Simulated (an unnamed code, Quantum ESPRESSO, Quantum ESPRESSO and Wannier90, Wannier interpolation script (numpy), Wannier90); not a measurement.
# SnSb: spin Hall conductivity from Wannier functions

How well does SnSb turn a charge current into a spin current?

Method: PBE, plane waves, spinors with spin–orbit coupling; Wannier interpolation, in Quantum ESPRESSO and Wannier90.

Report form: the programs' logs are mostly left out.

### Step 1. The structure

It takes space group P4/mmm (No. 123, tetragonal). Conventional cell: a = 3.100 Å, b = 3.100 Å, c = 6.062 Å, α = 90.00°, β = 90.00°, γ = 90.00°. Sn has 2 Sb at 3.03 Å and 4 Sn at 3.10 Å nearest. Nearest to Sb lie 2 Sn at 3.03 Å and 4 Sb at 3.10 Å. Farther neighbours are not listed.

As a file:

```cif
data_structure
_symmetry_space_group_name_H-M 'P4/mmm'
_symmetry_Int_Tables_number 123
_cell_length_a 3.0998
_cell_length_b 3.0998
_cell_length_c 6.0622
_cell_angle_alpha 90.000
_cell_angle_beta 90.000
_cell_angle_gamma 90.000
_cell_volume 58.25
loop_
_atom_site_label
_atom_site_type_symbol
_atom_site_symmetry_multiplicity
_atom_site_Wyckoff_symbol
_atom_site_fract_x
_atom_site_fract_y
_atom_site_fract_z
_atom_site_occupancy
Sn1 Sn 1 a 0.00000 0.00000 0.00000 1
Sb1 Sb 1 b 0.00000 0.00000 0.50000 1
```

The cell is taken from the Materials Project. The cell comes from a database of computed structures and need not be a phase that has been made.

### Step 2. SCF on spinors

A spin Hall current needs spin–orbit coupling here, so the states are spinors from the start. The run fixes the density and the energy scale for the windows of the Wannier step.

scf.in

```
&control
  calculation = 'scf', prefix = 'w', outdir = './tmp', pseudo_dir = './pseudo'
/
&system
  ibrav = 0, nat = 2, ntyp = 2
  ecutwfc = 68
  occupations = 'smearing', smearing = 'fd', degauss = 0.003675
  nbnd = 39
  noncolin = .true., lspinorb = .true.
/
&electrons
  conv_thr = 1e-09, mixing_beta = 0.4, mixing_mode = 'plain', electron_maxstep = 100
/
CELL_PARAMETERS angstrom
 3.09984644 0.00000000 0.00000000
 0.00000000 3.09984644 0.00000000
 0.00000000 0.00000000 6.06215699
ATOMIC_SPECIES
 Sn 1.0 Sn.upf
 Sb 1.0 Sb.upf
ATOMIC_POSITIONS crystal
 Sn 0.00000000 0.00000000 0.00000000
 Sb 0.00000000 0.00000000 0.50000000
K_POINTS automatic
 7 7 4 0 0 0
```

On the command line:

```console
$ OMP_NUM_THREADS=1 mpirun -n 2 pw.x -nk 2 -in scf.in > scf.out
```

It took 47 s on 2 MPI ranks of Arm Neoverse V2, shared host; 94 s of CPU time.

Read from the output:

* Fermi energy: 10.34 eV

The run, held to time reversal, converged; its Fermi energy lies at 10.34 eV on this program's zero.

### Step 3. Reference path

A path that lies mostly off the mesh serves as the test of the interpolation.

bands.in

```
&control
  calculation = 'bands', prefix = 'w', outdir = './tmp', pseudo_dir = './pseudo', verbosity = 'low'
/
&system
  ibrav = 0, nat = 2, ntyp = 2
  ecutwfc = 68
  occupations = 'smearing', smearing = 'fd', degauss = 0.003675
  nbnd = 39
  noncolin = .true., lspinorb = .true.
/
&electrons
  conv_thr = 1e-09, mixing_beta = 0.4, mixing_mode = 'plain', electron_maxstep = 100, diago_full_acc = .true.
/
CELL_PARAMETERS angstrom
 3.09984644 0.00000000 0.00000000
 0.00000000 3.09984644 0.00000000
 0.00000000 0.00000000 6.06215699
ATOMIC_SPECIES
 Sn 1.0 Sn.upf
 Sb 1.0 Sb.upf
ATOMIC_POSITIONS crystal
 Sn 0.00000000 0.00000000 0.00000000
 Sb 0.00000000 0.00000000 0.50000000
K_POINTS crystal_b
6
 0.00000000 0.00000000 0.00000000 10
 0.00000000 0.50000000 0.00000000 10
 0.50000000 0.50000000 0.00000000 10
 0.00000000 0.00000000 0.00000000 10
 0.00000000 0.00000000 0.50000000 10
 0.00000000 0.50000000 0.50000000 10
```

On the command line:

```console
$ OMP_NUM_THREADS=1 mpirun -n 2 pw.x -nk 2 -in bands.in > bands.out
```

Wall time 59 s (2 MPI ranks); 2 min of CPU time.

### Step 4. Non-self-consistent run

This interface needs every point of a uniform mesh, without symmetry, and many empty states for the outer window.

nscf.in

```
&control
  calculation = 'nscf', prefix = 'w', outdir = './tmp', pseudo_dir = './pseudo', verbosity = 'low'
/
&system
  ibrav = 0, nat = 2, ntyp = 2
  ecutwfc = 68
  occupations = 'smearing', smearing = 'fd', degauss = 0.003675
  nbnd = 46
  noncolin = .true., lspinorb = .true.
  nosym = .true., noinv = .true.
/
&electrons
  conv_thr = 1e-09, mixing_beta = 0.4, mixing_mode = 'plain', electron_maxstep = 100, diago_full_acc = .true.
/
CELL_PARAMETERS angstrom
 3.09984644 0.00000000 0.00000000
 0.00000000 3.09984644 0.00000000
 0.00000000 0.00000000 6.06215699
ATOMIC_SPECIES
 Sn 1.0 Sn.upf
 Sb 1.0 Sb.upf
ATOMIC_POSITIONS crystal
 Sn 0.00000000 0.00000000 0.00000000
 Sb 0.00000000 0.00000000 0.50000000
K_POINTS crystal
75
 0.0000000000 0.0000000000 0.0000000000 0.01333333
 0.0000000000 0.0000000000 0.3333333333 0.01333333
 0.0000000000 0.0000000000 0.6666666667 0.01333333
 ... (the rest of the uniform mesh)
```

On the command line:

```console
$ OMP_NUM_THREADS=1 mpirun -n 2 pw.x -nk 2 -in nscf.in > nscf.out
```

The job ended after 2.4 min (2 MPI ranks; 4.7 min of CPU time).

### Step 5. Overlaps, projections and spin matrices

Overlaps between neighbouring points give spreads and the position operator; the spin matrices serve the spin current.

pw2wan.in

```
&inputpp
  outdir = './tmp', prefix = 'w', seedname = 'w'
  write_mmn = .true., write_amn = .true., write_spn = .true., spn_formatted = .true.
/
```

On the command line:

```console
$ OMP_NUM_THREADS=1 mpirun -n 2 pw2wannier90.x -in pw2wan.in > pw2wannier90.out
```

Wall time 24 s (2 MPI ranks); 48 s of CPU time.

### Step 6. Wannier90

The subspace is chosen for smoothness across the zone with the frozen states kept; with no localisation steps the functions are the projections of the trial orbitals on that subspace.

w.win

```
num_wann = 16
num_bands = 26
exclude_bands = 1-20
dis_win_max = 19.28
dis_froz_max = 13.29
dis_num_iter = 100
dis_conv_tol = 1e-7
dis_mix_ratio = 0.8
num_iter = 0
conv_tol = 1e-6
conv_window = 4
num_print_cycles = 50
guiding_centres = true
spinors = true
spn_formatted = true
write_u_matrices = true
begin projections
f=0.000000,0.000000,0.000000:s;p
f=0.000000,0.000000,0.500000:s;p
end projections
begin unit_cell_cart
ang
 3.09984644 0.00000000 0.00000000
 0.00000000 3.09984644 0.00000000
 0.00000000 0.00000000 6.06215699
end unit_cell_cart
begin atoms_frac
Sn 0.00000000 0.00000000 0.00000000
Sb 0.00000000 0.00000000 0.50000000
end atoms_frac
mp_grid = 5 5 3
begin kpoints
 0.0000000000 0.0000000000 0.0000000000
 0.0000000000 0.0000000000 0.3333333333
 0.0000000000 0.0000000000 0.6666666667
 ... (the rest of the uniform mesh)
end kpoints
```

On the command line:

```console
$ OMP_NUM_THREADS=1 mpirun -n 2 wannier90.x w > wannier90.out
```

Read from the output:

* gauge-invariant spread: 28.32 Å²
* diagonal spread: 3.164 Å²
* off-diagonal spread: 12.95 Å²
* total spread: 44.43 Å²

### Step 7. Check of the interpolation

Before any sum the model is held against the path.

w.win

```
(the same file with)
geninterp = true
```

On the command line:

```console
$ OMP_NUM_THREADS=1 postw90.x w > geninterp.out
```

Wannier model against the run's bands. The electronic bands at the labelled points (eV, zero at the Fermi level; # counts the bands kept):

```csv
point,#5,#6,#7,#8,#9,#10,#11,#12
Γ,3.38,3.38,4.10,4.10,4.92,4.92,6.57,6.57
halfway,-1.74,-1.74,1.34,1.34,4.58,4.58,5.81,5.81
X,-3.21,-3.21,-2.23,-2.23,1.82,1.82,5.73,5.73
halfway,-2.31,-2.31,-1.52,-1.52,0.50,0.50,5.23,5.23
M,-2.28,-2.28,-1.88,-1.88,-1.44,-1.44,-1.01,-1.01
halfway,-1.18,-1.18,-0.51,-0.51,1.89,1.89,3.12,3.12
Γ,3.38,3.38,4.10,4.10,4.92,4.92,6.57,6.57
halfway,2.41,2.41,3.72,3.72,4.28,4.28,6.16,6.16
Z,-0.81,-0.81,3.85,3.85,4.50,4.50,5.72,5.72
halfway,-0.72,-0.72,0.14,0.14,0.44,0.44,5.07,5.07
R,-3.30,-3.30,0.89,0.89,1.58,1.58,6.57,6.57
```

The same for DFT:

```csv
point,#5,#6,#7,#8,#9,#10,#11,#12
Γ,3.38,3.38,4.10,4.10,4.92,4.92,6.57,6.57
X,-3.10,-3.10,-2.52,-2.52,2.54,2.54,5.76,5.76
M,-2.10,-2.10,-1.19,-1.19,-0.46,-0.46,-0.19,-0.19
Γ,3.38,3.38,4.10,4.10,4.92,4.92,6.57,6.57
Z,-0.68,-0.68,3.86,3.86,4.51,4.51,5.73,5.73
R,-3.67,-3.67,1.04,1.04,1.81,1.81,5.77,5.77
```

Numbers from this step:

```yaml
miss_along_the_path_near_the_fermi_energy_r_m_s: 0.2313 eV
miss_along_the_path_near_the_fermi_energy_largest: 0.8541 eV
```

### Step 8. Sums over the zone

Now the model is summed over the zone. Several meshes show the convergence; the finer ones use the symmetry of the state to skip equivalent points.

A script takes Wannier90's subspace and gauge as they are, with no iterations of its own, and reads the exact spin matrices. Pairs of states closer than 0.02 eV are damped in the spin and orbital sums (the key broadening serves the optics alone). Meshes are rounded to multiples of the Wannier mesh, and the results are averaged over the point group, which imposes its zeros and equalities. 

berry.in

```
seed = w
model = wannier90
reduce_mesh = true
fermi_energy = 10.34327
temperature = 300
threads = 2
electrons = 9
meshes = 30 30 18  65 65 39  95 95 57
outer_window = -1.71 19.28
frozen_window = -1.71 13.29
broadening = 0.05
```

On the command line:

```console
$ python berry.py berry.in
```

Elapsed: 25 s, on 2 threads; peak memory 0.12 GiB; 49 s of CPU time.

The model misses the run's bands near the Fermi energy by more than 50 meV r.m.s. or 400 meV, so its sums are not taken as properties.

Read from the output:

* least singular value of the projections: 0.006046
* miss along the path near the Fermi energy, r.m.s.: 0.2313 eV
* miss along the path near the Fermi energy, largest: 0.8541 eV

### Step 9. Spin Hall conductivity by postw90

postw90 gives one component by its own formula, as a check of size and sign.

w.win

```
(the same file with)
berry = true
berry_task = shc
shc_method = qiao
berry_kmesh = 30 30 18
shc_alpha = 1
shc_beta = 2
shc_gamma = 3
kubo_adpt_smr = false
kubo_smr_fixed_en_width = 0.1
fermi_energy_min = 9.3433
fermi_energy_max = 11.3433
fermi_energy_step = 0.1
```

On the command line:

```console
$ OMP_NUM_THREADS=1 mpirun -n 2 postw90.x w > shc.out
```

T = 0 K, mesh [30, 30, 18]. Spin Hall conductivity, z:xy against shift of the Fermi energy, zero at the Fermi energy typed for the model:

```csv
shift of the Fermi energy (eV),"spin Hall conductivity, z:xy ((hbar/e) S/cm)"
-1.000,-32.6
-0.900,-76.3
-0.800,12.3
-0.700,-87.4
-0.600,-240
-0.500,-321
-0.400,-281
-0.300,-386
-0.200,-384
-0.100,-320
0.000,-238
0.100,-378
0.200,-260
0.300,-348
0.400,-309
0.500,-275
0.600,-262
0.700,-220
0.800,-199
0.900,-220
1.000,-265
```

The scan is centred on the Fermi energy typed for the model. At zero temperature and on this coarse mesh it is a rough check.

### Step 10. Summary of results

| Item | Value |
| --- | --- |
| Hall conductivities | none obtained |

What this shows: No Hall value is taken from this chain: the model missed its limits, as told above.

[Logs and program files are shortened in this print: banners, set-up blocks, solver, clock and traceback lines can be left out without a mark of their own.]

[Logs are printed without paths, hosts, clocks, repeated set-up lines and the standing remarks that a program may print on its own settings, such as how far it seeks lower states.]

[Hosts, paths, dates, database ids (printed as entryN), source tags and the programs' standing remarks are cut or masked in the printed files.]

[Where a cell is said to come from a database of computed structures, the database is the Materials Project.]

[Lattice constants of own cells that a recipe calls measured were typed without a cited source.]

[This study's Quantum ESPRESSO runs used version 7.5.]
